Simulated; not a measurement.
# TePdS (model structure): second-harmonic generation and kin

How strongly does TePdS (model structure) double the frequency of light? The cell was made here by substitution or stacking, whether or not such a phase is known.

Program: an electronic-structure code. Level of theory: DFT, PBE, plane-wave PAW, default files, scalar-relativistic, independent-particle optical response without local fields. Results are calculated unless marked as measured.

Report form: the programs' logs are mostly left out.

## 1. Starting point

The cell holds 3 atoms: 1 Te, 1 Pd and 1 S. Cell: a = 3.794 Å, b = 3.794 Å, c = 28.949 Å, α = 90.0°, β = 90.0°, γ = 120.0°. All Se replaced by S in a single layer of TePdSe. Vacuum lies along c. The height across the vacuum is the one that the program set for its solve, not the one typed.

## 2. Relaxation

The structure was built or cut out here, so it is relaxed before any spectrum is computed.

This step: DFT, PBE, plane-wave PAW, default files, scalar-relativistic, relaxation.

input.yaml

```yaml
crystal:
  lattice:
    - [3.7938896, 0.0, 0.0]
    - [-1.8969448, 3.28560478, 0.0]
    - [0.0, 0.0, 18.66527267]
  atoms:
    - { symbol: Te, position: [0.66666667, 0.33333333, 0.56896872] }
    - { symbol: Pd, position: [0.0, 0.0, 0.49652134] }
    - { symbol: S, position: [0.33333333, 0.66666667, 0.43103128] }
  periodic: [true, true, false]
kpoints:
  mp_grid: { grid: [8, 8, 1] }
scf:
  occupations: { method: fermi_dirac, width: 0.05 }
hamiltonian:
  xc: pbe
  pseudopotentials: { kind: paw }
output:
  forces: true
  stress: true
relax:
  f_tol: 0.02
  max_steps: 50
  cell: {}
```

On the command line:

```sh
$ dft run input.yaml --threads 4 --pin off --max-ram 8192MiB --backend cpu --events-out ev --progress --plain --runs-dir out
```

It took 7 s on 4 threads of Intel Xeon 6975P-C (Granite Rapids), shared host; peak memory 0.73 GiB.

With the open boundary the program solves in a cell lengthened to 28.9 Å along the normal; volumes below are of that cell.

The steps of the relaxation:

| step | energy less that of the first step (eV) | largest force component (eV/Å) | volume (Å³) |
| --- | --- | --- | --- |
| 1 | 0.0000 | 1.0352 | 360.86 |
| 2 | -0.0207 | 0.5689 | 363.90 |
| 3 | -0.0441 | 0.1327 | 362.77 |
| 4 | -0.0451 | 0.0246 | 361.67 |
| 5 | -0.0451 | 0.0007 | 361.88 |
| 6* | -0.0451 | 0.0006 | 361.88 |

Relaxation steps marked * repeat the geometry before them on a plane-wave basis chosen anew for their cell, so energy and pressure can jump there.

The run keeps the 6 symmetry operations that it works with, so distortions that break them were not tested.

| cell as run | before | after | change |
| --- | --- | --- | --- |
| a (Å) | 3.794 | 3.799 | +0.1 % |
| b (Å) | 3.794 | 3.799 | +0.1 % |

The atoms that moved most (Å, along periodic axes as changes of fractional coordinates times the final cell, across vacuum about the mean position):

| atom | dx | dy | dz | length |
| --- | --- | --- | --- | --- |
| Pd2 | 0.000 | 0.000 | -0.050 | 0.050 |
| Te1 | 0.000 | 0.000 | 0.048 | 0.048 |

Final coordinates:

```
Te Pd S
1.0
     3.79923    0.00000    0.00000
    -1.89962    3.29023    0.00000
     0.00000    0.00000   28.94928
Te Pd S
1 1 1
Direct
  0.66667 0.33333 0.36849
  0.00000 0.00000 0.31841
  0.33333 0.66667 0.27799
```

The relaxation ends with a largest force component of 5.7e-4 eV/Å.

## 3. Ground state and bands

The self-consistent density comes first; it also tells whether there is a gap, which decides the occupations and the need for a Drude term.

This step: DFT, PBE, plane-wave PAW, default files, scalar-relativistic, ground state.

input.yaml

```yaml
crystal:
  lattice:
    - [3.7992332401, 0.0, 0.0]
    - [-1.8996166201, 3.2902325009, 0.0]
    - [0.0, 0.0, 28.949279858]
  atoms:
    - { symbol: Te, position: [0.6666666667, 0.3333333333, 0.3684928158] }
    - { symbol: Pd, position: [0.0, 0.0, 0.3184132526] }
    - { symbol: S, position: [0.3333333333, 0.6666666667, 0.27798767] }
  periodic: [true, true, false]
kpoints:
  mp_grid: { grid: [8, 8, 1] }
  band_path:
    path:
      - [0.0, 0.0, 0.0]
      - [0.5, 0.0, 0.0]
      - [0.33333333, 0.33333333, 0.0]
      - [0.0, 0.0, 0.0]
    npoints: 20
scf:
  occupations: { method: fermi_dirac, width: 0.05 }
  n_extra_bands: 7
hamiltonian:
  xc: pbe
  pseudopotentials: { kind: paw }
output:
  forces: true
  stress: true
  populations: true
  write_bands: true
```

Elapsed: 4.3 s, on 4 threads; peak memory 0.87 GiB.

Numbers from this step:

- free energy: -14855.3117 eV
- Fermi energy: -5.182 eV
- gap by band count: 0.5243 eV
- electrons: 40
- symmetry operations: 6
- gap on the path: 0.4343 eV
- least direct gap on the path: 0.8005 eV

There is a gap, 0.43 eV on the path.

## 4. Spectrum

The spectrum is a sum over vertical transitions between filled and empty bands at the fixed density, so many empty bands are needed.

This step: DFT, PBE, plane-wave PAW, default files, scalar-relativistic, independent-particle optical response without local fields.

input.yaml, the sections that differ from step 3:

```yaml
kpoints:
  mp_grid: { grid: [8, 8, 1] }
scf:
  occupations: { method: fixed }
output:
  optics:
    e_range: [0, 10]
    de: 0.05
    sigma: 0.1
    nscf_kmesh: { grid: [15, 15, 1] }
    bands: { spectra_wanted_up_to: 10 }
# crystal, hamiltonian: as in step 3
```

Wall time 21 s (4 threads); peak memory 1.4 GiB; 81 s of CPU time.

This step gave:

* static polarisability along x: 16.07 Å
* onset (0.5 % absorbance, or the direct gap if higher): 0.8221 eV
* strongest absorbance peak: 1.188 eV
* peak absorbance: 15.51 %
* least direct gap on the mesh: 0.8221 eV
* bands summed: 51
* spectra valid up to: 14.76 eV
* program's estimate of the k-sum error in Im epsilon: 0.16 %
* electrons in the f-sum: 17.34

The absorbance of the free sheet, E ∥ x or y has structure finer than the step of the table below, so its rows give means over 0.5 eV, whole bins alone (the curve runs from 0 to 10 eV). Peaks (eV: height): 1.20: 15.5, 2.20: 13.9, 4.20: 6.47, 6.30: 11.9, 7.35: 12.4, 9.25: 8.90.

Absorbance of the free sheet, E ∥ x or y against photon energy; means over each step:

photon energy (eV), absorbance of the free sheet, E ∥ x or y (%) and a bar:
```
      0.5        0.4 
      1.0       12.5 #############################
      1.5       13.0 ##############################
      2.0       10.7 #########################
      2.5       12.6 #############################
      3.0        8.0 ##################
      3.5        5.4 ############
      4.0        5.4 ############
      4.5        4.5 ##########
      5.0        4.2 #########
      5.5        4.8 ##########
      6.0        7.7 #################
      6.5       10.2 #######################
      7.0        9.3 #####################
      7.5       10.2 #######################
      8.0        6.8 ###############
      8.5        6.6 ###############
      9.0        8.0 ##################
      9.5        8.6 ###################
```

## 5. Second-order susceptibility

Perturbation theory gives the static χ(2) as a third derivative of the energy, with local fields and without empty bands; it vanishes with a centre of inversion.

This step: DFT, PBE, plane-wave PAW, default files, scalar-relativistic, static second-order response by perturbation theory.

Changes to input.yaml since step 4:

```diff
@@ -17,8 +17,3 @@
   pseudopotentials: { kind: paw }
-output:
-  optics:
-    e_range: [0, 10]
-    de: 0.05
-    sigma: 0.1
-    nscf_kmesh: { grid: [15, 15, 1] }
-    bands: { spectra_wanted_up_to: 10 }
+dielectric:
+  raman: true
```

Wall time 6.8 min (4 threads); peak memory 2.9 GiB; 23 min of CPU time.

Numbers from this step:

```
largest chi(2) component at low energy : 854.1 nm pm/V
```

Static second-order susceptibility; symmetry ties some of these components together, cell value times cell height. Chi2, by row:

| component | χ(2) (nm·pm/V) |
| --- | --- |
| xxy | -854.1 |
| xxz | -48.56 |
| yyy | 854.1 |
| yyz | -48.56 |

## 6. Outcome

* gap on the path: 0.434 eV
* least direct gap on the path: 0.800 eV
* static polarisability along x: 16.1 Å
* onset (0.5 % absorbance, or the direct gap if higher): 0.822 eV
* strongest absorbance peak: 1.19 eV
* peak absorbance: 15.5 %
* largest chi(2) component at low energy (second-order susceptibility): 854 nm pm/V

The largest component at low energy is 854 nm pm/V. In the base spectrum excitons and phonon-assisted transitions are missing, and so are local fields; PBE gaps are as a rule too small, which pulls the onset down and the polarisability up. In the base run ε includes the program's bounded estimate of what the bands above those summed add. Spin-orbit coupling is left out although heavy atoms are present. In the base run the cell is 28.9 Å high, and the in-plane polarisability is (ε − 1) times that height over 4π; a run in another cell uses its own height.

[Logs are printed without paths, hosts, clocks, repeated set-up lines and the standing remarks that a program may print on its own settings, such as how far it seeks lower states.]

[Hosts, paths, dates, database ids (printed as entryN), source tags and the programs' standing remarks are cut or masked in the printed files.]
